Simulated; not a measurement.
# CaF2 (Fluorite, Fm-3m): lattice thermal conductivity, part 3 of 3

Wanted: κ(T), lifetimes and mean free paths for CaF2 (Fluorite).

Experimental results on record:
- thermal conductivity 9.76 W/m/K near room temperature (given in “Predicting the lattice thermal conductivity of solids by solving the Boltzmann transport equation: AFLOW - AAPL an automated, accurate and efficient framework”, 2017, arXiv:1611.05481)

DFT r2SCAN, scalar-relativistic, plane waves, PAW.

So far. Step 2 (Probe on a coarse mesh): The start is under -1.1 GPa at this level and looks like an insulator or semiconductor on this mesh. Step 4 (Tight relaxation): The residual pressure is 0.0023 GPa, small enough for phonons. The relaxed cell has a = 5.439 Å (conventional setting).

## 6. Anharmonic force constants and conductivity (continued)

300 K; a sample spread over frequency. Mode lifetimes, by row, the first 40 of 90 rows:

```csv
q1,q2,q3,branch,frequency (THz),rms speed (km/s),three-phonon rate (1/ps),isotope rate (1/ps),lifetime (ps),mean free path (nm)
0,0.0526,0.0526,1,0.639,3.31,0.0318,5.25e-7,31.4,104
0,0.1053,-0.1053,1,1.841,3.46,0.267,6.61e-5,3.74,13
0,0.0526,0.2105,2,2.504,3.71,0.149,2.74e-4,6.69,24.8
0,0.0526,-0.2105,2,2.911,3.34,0.116,5.68e-4,8.55,28.5
0,0.1053,0.3158,1,3.266,2.96,0.343,8.70e-4,2.91,8.61
0,0.1053,-0.1053,3,3.565,6.1,0.35,0.00126,2.85,17.4
0.0526,0.1053,0.2105,3,3.782,6.2,0.347,0.00175,2.86,17.8
0.1053,0.3158,0.4211,1,4.036,3.04,0.908,0.00185,1.1,3.34
0,0.2105,0.4211,1,4.178,2.69,0.546,0.00352,1.82,4.9
0.1053,0.2632,0.4737,1,4.312,2.71,0.746,0.00366,1.33,3.61
0.0526,0.3684,0.4211,1,4.419,2.92,0.873,0.00414,1.14,3.33
0.0526,0.1579,-0.1053,3,4.515,5.8,0.418,0.00571,2.36,13.7
0.0526,0.1053,0.2632,3,4.628,5.67,0.507,0.00596,1.95,11.1
0.1053,0.4211,-0.3158,1,4.707,0.8,1.55,1.11e-4,0.646,0.515
0.1053,0.3684,-0.2632,1,4.777,0.6,1.23,7.55e-4,0.812,0.49
0.0526,0.1579,-0.3684,2,4.887,2.76,0.443,0.00761,2.22,6.14
0.0526,0.3158,-0.2632,2,4.965,1.84,0.43,0.0111,2.26,4.17
0.1579,0.3684,-0.3158,1,5.069,2.02,1.31,7.67e-4,0.765,1.55
0,0.3684,0.4737,3,5.184,3.02,0.959,0.00357,1.04,3.14
0.1053,0.4211,-0.4211,2,5.261,1.65,1.13,0.00175,0.885,1.46
0.0526,0.2105,0.2632,3,5.378,5.92,0.286,0.00828,3.4,20.1
0.1579,0.3684,-0.2632,2,5.479,1.85,0.444,0.00977,2.2,4.09
0.1053,0.3684,-0.4211,3,5.606,1.75,0.605,0.00374,1.64,2.87
0,0.1053,0.3158,3,5.787,4.54,0.485,0.0088,2.03,9.21
0.1053,0.3158,-0.3684,3,5.924,3.17,0.926,0.00184,1.08,3.41
0.1579,0.3684,-0.2105,3,6.092,4.39,1.07,1.80e-6,0.931,4.09
0,0.2632,0.4211,3,6.302,4.72,1.15,6.83e-5,0.87,4.11
0,0.2105,-0.2105,3,6.455,4.22,0.359,0.00616,2.74,11.6
0.0526,0.2632,-0.3684,3,6.564,3.17,0.877,0.0039,1.13,3.59
0.0526,0.2105,0.4737,3,6.7,2.01,1.09,0.0048,0.917,1.84
0,0.3158,-0.3684,3,6.794,2.64,0.59,0.00125,1.69,4.47
0.1579,0.4211,-0.4211,4,6.887,2.28,0.624,0.0173,1.56,3.56
0,0.2105,-0.3158,3,6.963,2.23,0.599,0.0147,1.63,3.63
0.1579,0.3684,-0.4737,4,7.044,1.65,0.679,0.0254,1.42,2.34
0.1053,0.2105,-0.4211,4,7.145,1.91,0.815,0.0136,1.21,2.31
0,0.2105,0.4737,5,7.204,0.95,0.822,0.0152,1.19,1.13
0.0526,0.2632,0.3158,4,7.296,1.2,0.692,0.0164,1.41,1.69
0,0.2105,-0.4211,4,7.385,2.32,0.766,0.0032,1.3,3.02
0.1053,0.3158,-0.4737,5,7.456,2.49,0.762,0.0138,1.29,3.21
0,0.2632,-0.2632,4,7.509,0.68,0.702,0.0297,1.37,0.925
```

Without the LO-TO term. Gamma linewidths, by row:

```csv
branch,frequency (cm⁻¹),three-phonon rate (1/ps),isotope rate (1/ps),FWHM (cm⁻¹)
4,262.1,0.392,0.0168,2.17
5,262.1,0.392,0.0168,2.17
6,262.1,0.392,0.0168,2.17
7,327.9,0.826,4.95e-34,4.39
8,327.9,0.826,4.95e-34,4.39
9,327.9,0.826,4.95e-34,4.39
```

W/m/K, third of the trace; RTA populations with a boundary rate v/L added to each mode (Matthiessen's rule). Kappa by grain size, by row:

```csv
T (K),bulk,10 nm,30 nm,100 nm,300 nm,1000 nm,10000 nm,100000 nm
100,44.11,6.152,12.14,20.45,27.9,34.71,42.22,43.89
300,11.61,5.576,7.732,9.485,10.53,11.18,11.56,11.61
600,5.756,3.604,4.49,5.129,5.471,5.655,5.745,5.755
```

W/m/K, third of the trace; RTA populations with the isotope rates scaled. Kappa by mass disorder, by row:

```csv
T (K),no isotopes,as typed,variance x 3,variance x 10,variance x 30
100,45.44,44.11,41.94,36.98,30.06
300,11.71,11.61,11.43,10.89,9.833
600,5.78,5.756,5.71,5.563,5.232
```

At 300 K the relaxation-time value is 12.1 W/(m K).

## 7. What came out

```yaml
highest_frequency: 475.5 cm⁻¹
debye_temperature_from_the_second_moment: 506 K
kappa_at_300_k_relaxation_time: 12.11 W/m/K
mean_free_path_at_half_of_kappa: 8.62 nm
share_of_kappa_above_the_three_lowest_branches: 0.279
```

**Reading.** The lattice of CaF2 (Fluorite) conducts 12.1 W/(m K) at 300 K by r2SCAN (mean over directions, relaxation-time solution). Above 300 K the relaxation-time κ falls as T^-0.92, near the 1/T law of three-phonon scattering. Grains of 100 nm would keep 82 % of the bulk value at 300 K, and grains of 1 µm 96 %. Removing the natural isotope disorder raises κ at 300 K by 1 %. A measured thermal conductivity near room temperature is 9.76 W/m/K (arXiv:1611.05481); the calculated 12.1 W/m/K differs by +24 %. Four-phonon, defect and boundary scattering, which are left out, would lower the calculated value; thermal expansion is left out too. The last run computed the relaxation-time solution alone; it counts normal processes as resistive, so the full solution usually lies higher, most of all in good conductors. The sum rules changed one orbit of cubic constants by up to 23 %; by the manual a large change points to a short cutoff or, on a small and distant orbit, to noisy forces. The conductivities include the coherence part between close branches; the shares for grains, isotopes, branches and paths are of the relaxation-time populations alone. Cubic couplings among atoms farther apart than the pair cutoff are dropped, and neither the cutoff nor the q-mesh was shown to be converged here. The interpolation has no quadrupole term, so branches near the zone centre are less sure, since this crystal has sites that are not centres of inversion. The PAW files were made for PBE and are used here under another functional, for which the program regenerates the frozen cores.

Wall times in the study that this comes from, which may hold more runs than are used here (r2SCAN, CaF2), on shared hosts:

| run | atoms | k-mesh | cutoff | q-mesh | third-order supercell | dense mesh | hardware | wall time |
| --- | --- | --- | --- | --- | --- | --- | --- | --- |
| SCF | 3 | 6×6×6 | 500 eV | – | – | – | 1 × NVIDIA GB200 with 18 threads of Arm Neoverse V2 | 1.3 s |
| cell relaxation | 3 | 8×8×8 | 500 eV | – | – | – | 1 × NVIDIA GB200 with 18 threads of Arm Neoverse V2 | 2.8 s |
| cell relaxation | 3 | 9×9×9 | 500 eV | – | – | – | 1 × NVIDIA GB200 with 18 threads of Arm Neoverse V2 | 2.6 s |
| phonons and thermal conductivity (ended with an error) | 3 | 6×6×6 | – | – | – | – | 18 threads of Arm Neoverse V2 | 0.02 s |
| finite-displacement phonons and thermal conductivity | 3 in the unit cell | 6×6×6 | 500 eV | 6×6×6 | 3×3×3 | 19×19×19 | 1 × NVIDIA GB200 with 18 threads of Arm Neoverse V2 | 9.1 min |

[Logs are printed without paths, hosts, clocks, repeated set-up lines and the standing remarks that a program may print on its own settings, such as how far it seeks lower states.]

[Hosts, paths, dates, database ids (printed as entryN), source tags and the programs' standing remarks are cut or masked in the printed files.]

[A step with changed settings may run another functional than the one named; its input shows which.]
